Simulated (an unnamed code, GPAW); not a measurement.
# Energy-loss spectra of CdBr2 (model structure) at finite momentum

What would EELS show for CdBr2 (model structure) at finite q? The structure is a model built here, which may or may not match a known phase. The cell is first relaxed with the unnamed code.

Main program and level: GPAW 26.7.0; DFT, RPBE, plane-wave PAW (GPAW data sets), scalar-relativistic, RPA, finite momentum transfer.

## Step 1: The starting structure

The cell holds 3 atoms: 1 Cd and 2 Br. Cell: a = 4.457 Å, b = 4.457 Å, c = 30.085 Å, α = 90.0°, β = 90.0°, γ = 90.0°. All Cl replaced by Br in a single layer of CdCl2. Vacuum lies along c. The height across the vacuum is the one that the program set for its solve, not the one typed.

## Step 2: Relaxation

Spectra hang on bond lengths, so the cell is first brought to its minimum.

This step: DFT, RPBE, plane-wave PAW, default files, scalar-relativistic, relaxation (unnamed code).

Contents of input.yaml:

```yaml
crystal:
  lattice:
    - [4.4566655, 0.0, 0.0]
    - [0.0, 4.4566655, 0.0]
    - [0.0, 0.0, 18.87485745]
  atoms:
    - { symbol: Cd, position: [0.0, 0.0, 0.5] }
    - { symbol: Br, position: [0.5, 0.0, 0.4167539] }
    - { symbol: Br, position: [0.0, 0.5, 0.5832461] }
  periodic: [true, true, false]
kpoints:
  mp_grid: { grid: [5, 5, 1] }
scf:
  occupations: { method: fermi_dirac, width: 0.05 }
hamiltonian:
  xc: rpbe
output:
  forces: true
  stress: true
relax:
  f_tol: 0.02
  max_steps: 50
  cell: {}
```

On the command line:

```bash
dft run input.yaml --threads 1 --pin off --max-ram 4096MiB --backend cpu --events-out ev --progress --plain --runs-dir out
```

Numbers of over 12 decimals in the logs are rounded to 6 here.

Output:

```text
[...]
--- Relaxed structure (4 steps of the walk, 4 accepted, 1 SCFs on fresh bases) ---
  F+E_penalty+E_count = -13844.45327636 eV   max|allowed force component| = 6.573e-3 eV/Å   (the final SCF, on the basis selected at the relaxed cell)
  cell:  # Å, volume = 561.2804 Å³
    - [4.319313, 0, 0]
    - [0, 4.319313, 0.0]
    - [0, 0.0, 30.085033]
  atoms:
    - { symbol: Cd, position: [0, 0, 0.313692] }
    - { symbol: Br, position: [0.5, 0, 0.260577] }
    - { symbol: Br, position: [0, 0.5, 0.366807] }
[key lines of the parts left out:]
SCF converged after 7 iterations
Free energy (F): -13844.453276 eV
Fermi energy:    -5.650704 eV
P = ½ c Tr σ = 0.0092 N/m
```

Elapsed: 25 s, on 1 thread of Arm Neoverse V2, shared host; peak memory 0.52 GiB.

With the open boundary the program solves in a cell lengthened to 30.1 Å along the normal; volumes below are of that cell.

Relaxation path:

```tsv
step	energy less that of the first step (eV)	largest force component (eV/Å)	volume (Å³)
1	0.0000	0.1675	597.54
2	-0.0120	0.0506	590.69
3	-0.0159	0.0319	584.88
4	-0.0227	0.0067	561.28
5*	-0.0217	0.0066	561.28
```

Relaxation steps marked * repeat the geometry before them on a plane-wave basis chosen anew for their cell, so energy and pressure can jump there.

Forces are held to the 8 operations that the run works with; a distortion that breaks them can't arise in this run.

```tsv
cell as run	before	after	change
a (Å)	4.457	4.319	-3.1 %
b (Å)	4.457	4.319	-3.1 %
```

The atoms that moved most (Å, along periodic axes as changes of fractional coordinates times the final cell, across vacuum about the mean position):

```tsv
atom	dx	dy	dz	length
Br3	0.000	0.000	0.027	0.027
Br2	0.000	0.000	-0.027	0.027
```

Final coordinates:

```xyz
3
Lattice="4.3193 0.0000 0.0000 0.0000 4.3193 0.0000 0.0000 0.0000 30.0850" Properties=species:S:1:pos:R:3
Cd    0.0000    0.0000    9.4374
Br    2.1597    0.0000    7.8395
Br    0.0000    2.1597   11.0354
```

The relaxation ends with a largest force component of 0.0066 eV/Å.

## Step 3: Ground state

The self-consistent density comes first; it also tells whether there is a gap, which decides the occupations and the need for a Drude term.

This step: DFT, RPBE, plane-wave PAW (GPAW data sets), scalar-relativistic, ground state (GPAW 26.7.0).

The cell differs from the one that the last finished run ended in (c 30.085 → 18.875 Å).

Contents of gs.py:

```python
from ase import Atoms
from ase.dft.bandgap import bandgap
from gpaw import GPAW, PW, FermiDirac

atoms = Atoms(['Cd', 'Br', 'Br'],
              cell=[[4.319313272200, 0.000000000000, 0.000000000000],
                    [0.000000000000, 4.319313272200, 0.000000000000],
                    [0.000000000000, 0.000000000000, 18.874857450000]],
              scaled_positions=[[0.000000000000, 1.000000000000, 0.500000000000],
                                [0.500000000000, 1.000000000000, 0.415338591800],
                                [0.000000000000, 0.500000000000, 0.584661408200]],
              pbc=[True, True, False])
atoms.calc = GPAW(mode=PW(500), xc='RPBE', kpts={'size': (5, 5, 1), 'gamma': True},
                  occupations=FermiDirac(0.05), maxiter=150, txt='gs.txt')
print('energy (eV)', atoms.get_potential_energy())
print('Fermi level (eV)', atoms.calc.get_fermi_level())
print('valence electrons', atoms.calc.get_number_of_electrons())
print('gap (eV)', bandgap(atoms.calc, output=None)[0])
print('direct gap (eV)', bandgap(atoms.calc, direct=True, output=None)[0])
atoms.calc.write('gs.gpw')
```

On the command line:

```bash
OMP_NUM_THREADS=1 python gs.py
```

Output:

```text
__  _  _
 | _ |_)|_||  |
 |__||  | ||/\| - 26.7.0

Versions:
  Python: 3.12.14
  ASE:    3.29.0
  Numpy:  2.5.5
  Scipy:  1.18.1
  Libxc:  7.0.0

Input parameters:
  mode=PW(ecut=500.0),
  kpts=MonkhorstPack(size=(5, 5, 1), gamma=True),
  maxiter=150,
  occupations=Occupations(name='fermi-dirac', width=0.05, fixmagmom=False),
  xc=XC(name='RPBE')

Diagonalizing LCAO Hamiltonian
Converting LCAO to pw mode
[...]
|         15 |         1.729 |     0.000 |
|         16 |         1.871 |     0.000 |

Gap: 3.036 eV
Transition (v -> c):
  (s=0, k=3, n=12, [0.40, 0.00, 0.00]) -> (s=0, k=0, n=13, [0.00, 0.00, 0.00])
Direct/indirect transitions are different
Direct gap: 3.049 eV
Transition at: (s=0, k=0, n=12, [0.00, 0.00, 0.00])
vacuum-level: 2.189  # V

--- standard output ---
energy (eV) -6.142851
Fermi level (eV) -3.339254
valence electrons 26.0
gap (eV) 3.036411
direct gap (eV) 3.049261
[key lines of the parts left out:]
Converged in 9 steps
Free energy:      -6.142851
dipole moment: (-31.258126, -31.258126, -0.000073)  # |e|*Ang
```

Read-outs, printed or worked out from the files:

| Item | Value |
| --- | --- |
| energy | -6.143 eV |
| Fermi energy | -3.339 eV |
| gap on the k-mesh | 3.036 eV |
| direct gap on the mesh | 3.049 eV |
| electrons | 26 |

There is a gap, 3.04 eV on this mesh (points off the mesh can give less).

## Step 4: Bands for the response

At the fixed density, many empty bands are solved on the mesh of the response, since the spectrum sums over them.

This step: DFT, RPBE, plane-wave PAW (GPAW data sets), scalar-relativistic, bands at fixed density (GPAW 26.7.0).

Contents of nscf.py:

```python
from ase.dft.bandgap import bandgap
from gpaw import GPAW, FermiDirac

calc = GPAW('gs.gpw').fixed_density(kpts={'size': (16, 16, 1), 'gamma': True}, nbands=69, convergence={'bands': 63},
                                    occupations=FermiDirac(0.001), txt='nscf.txt')
print('gap (eV)', bandgap(calc, output=None)[0])
print('direct gap (eV)', bandgap(calc, direct=True, output=None)[0])
print('top band over the Fermi level (eV)', min(calc.get_eigenvalues(kpt=k)[62] for k in range(len(calc.get_ibz_k_points()))) - calc.get_fermi_level())
calc.write('full.gpw', mode='all')
```

On the command line:

```bash
OMP_NUM_THREADS=1 python nscf.py
```

Output:

```text
Diagonalizing LCAO Hamiltonian
Converting LCAO to pw mode
convergence criteria:
- Maximum integral of absolute [eigenst]ate change: 4e-08 eV^2 / valence electron
maximum number of iterations: 150

SCF iterations
|iter     |      energy | eigst |  dens |
|iter:   1||             | +3.70 |       |
|iter:   2||             | +2.25 |       |
|iter:   3||             | +1.20 |       |
[...]
|iter:  17||             | -7.06 |       |
|iter:  18||             | -7.32 |       |
|iter:  19||             | -7.60c|       |
SCF steps: 19
  __  _  _
 | _ |_)|_||  |
 |__||  | ||/\| - 26.7.0

Versions:
  Python: 3.12.14
  ASE:    3.29.0
  Numpy:  2.5.5
  Scipy:  1.18.1
  Libxc:  7.0.0

Input parameters:
  mode=PW(ecut=500.0),
  convergence={'bands': 63},
  gpts=array([24, 24, 98]),
  kpts=MonkhorstPack(size=(16, 16, 1), gamma=True),
  maxiter=150,
  nbands=69,
  occupations=Occupations(name='fermi-dirac', width=0.001, fixmagmom=False),
  parallel={},
  xc=XC(name='RPBE')

--- standard output ---
gap (eV) 3.036301
direct gap (eV) 3.049261
top band over the Fermi level (eV) 17.847328
```

## Step 5: Loss at finite momentum

At finite momentum transfer the loss function −Im 1/ε shows plasmons and single-particle transitions.

This step: DFT, RPBE, plane-wave PAW (GPAW data sets), scalar-relativistic, RPA, finite momentum transfer (GPAW 26.7.0).

Contents of eels.py:

```python
import numpy as np
from gpaw.response.df import DielectricFunction

df = DielectricFunction('full.gpw', frequencies={'type': 'nonlinear', 'domega0': 0.03, 'omega2': 8},
                        ecut=30,
                        eta=0.1,
                        nbands=63,
                        truncation='2D',
                        txt='df.txt')
for i, q_c in enumerate([[0.0625000000, 0.0000000000, 0.0000000000], [0.1875000000, 0.0000000000, 0.0000000000], [0.3125000000, 0.0000000000, 0.0000000000], [0.5000000000, 0.0000000000, 0.0000000000], [0.7500000000, 0.0000000000, 0.0000000000], [1.0000000000, 0.0000000000, 0.0000000000]]):
    df.get_eels_spectrum(xc='RPA', q_c=np.array(q_c), filename=f'eels_{i}.csv')
```

On the command line:

```bash
OMP_NUM_THREADS=1 python eels.py
```

Output:

```text
Using integrator: PointIntegrator
NonLinearFrequencyDescriptor(from 0.000 to 34.330 eV, 413 points)
Nonperiodic BCs:  [False False  True]
Using integrator: PointIntegrator
NonLinearFrequencyDescriptor(from 0.000 to 34.330 eV, 413 points)
Nonperiodic BCs:  [False False  True]

Calculating chi0 body with:
    Ground state adapter containing:
    Number of spins: 1
    Number of kpoints: 256
    Number of irreducible kpoints: 45
    Number of completely occupied states: 13
    Number of partially occupied states: 13

    Linear response parametrization:
    q_c: [0.0625, 0.0, 0.0]
    Number of frequency points: 413
    Planewave cutoff: 30.0
    Number of bands: 63
    Number of planewaves: 121
    Broadening (eta): 0.1

Integrating chi0 body.

Symmetries of q_c:
    Direct symmetries (Uq -> q): 2
    Indirect symmetries (TUq -> q): 2
In total 4 allowed symmetries.

144 groups of equivalent kpoints. 43.75% reduction.

Integral kind: spectral function
```

Read-outs, printed or worked out from the files:

- centre of weight of the strongest loss peak in the window: 10.02 eV

The loss function −Im 1/ε(q,E) has structure finer than the step of the table below, so its rows give means over 1 eV, whole bins alone (the curve runs from 0 to 17.8 eV). Peaks (eV: height): q = 0.09 Å⁻¹ 4.9: 0.569, 7.5: 0.572, 8.4: 0.531, 10.2: 0.660; q = 0.27 Å⁻¹ 6.0: 0.344, 7.6: 0.328, 10.7: 0.400, 12.4: 0.413; q = 0.45 Å⁻¹ 5.9: 0.306, 11.3: 0.295, 12.3: 0.307, 15.2: 0.274; q = 0.73 Å⁻¹ 6.1: 0.134, 7.4: 0.178, 11.8: 0.211, 17.1: 0.218; q = 1.09 Å⁻¹ 5.8: 0.0668, 7.5: 0.0969, 13.5: 0.142, 15.2: 0.154.

The momentum lies along (1.00, 0.00, 0.00); shown as far as the bands summed reach, 18 eV; for a sheet the height is as the program scales it. Table of loss function −Im 1/ε(q,E) by energy loss; means over each step:

```tsv
energy loss (eV)	q = 0.09 Å⁻¹	q = 0.27 Å⁻¹	q = 0.45 Å⁻¹	q = 0.73 Å⁻¹	q = 1.09 Å⁻¹
1	0.00200	9.3e-4	6.1e-4	4.1e-4	2.7e-4
2	0.00575	0.00244	0.00150	9.9e-4	6.5e-4
3	0.0609	0.0177	0.00569	0.00289	0.00253
4	0.176	0.0703	0.0487	0.0300	0.0147
5	0.437	0.168	0.0714	0.0507	0.0389
6	0.336	0.209	0.175	0.0956	0.0510
7	0.332	0.171	0.124	0.106	0.0558
8	0.467	0.257	0.183	0.124	0.0765
9	0.483	0.270	0.179	0.131	0.0997
10	0.584	0.329	0.226	0.154	0.118
11	0.475	0.374	0.274	0.175	0.128
12	0.471	0.376	0.280	0.197	0.129
13	0.372	0.347	0.274	0.181	0.130
14	0.316	0.311	0.268	0.186	0.131
15	0.296	0.280	0.244	0.185	0.144
16	0.241	0.251	0.237	0.197	0.133
17	0.227	0.236	0.231	0.213	0.153
```

## Step 6: Outcome

```
centre of weight of the strongest loss peak in the window (loss at finite momentum, q = 0.09 per Å) : 10.0 eV
```

What this shows: At q = 0.09 Å⁻¹ the loss function has distinct maxima near 4.9 eV, 7.5 eV, 8.4 eV and 10.2 eV. Heights and fine structure depend on the k-mesh and the broadening typed. The window ends at 18 eV, and stronger loss can lie above it. Excitons are missing, and the RPBE gap sets the onset of loss too low as a rule.

[Machine, clock and banner lines and Python warnings are left out of the logs.]

[Logs are printed without paths, hosts, clocks, repeated set-up lines and the standing remarks that a program may print on its own settings, such as how far it seeks lower states.]

[Hosts, paths, dates, database ids (printed as entryN), source tags and the programs' standing remarks are cut or masked in the printed files.]
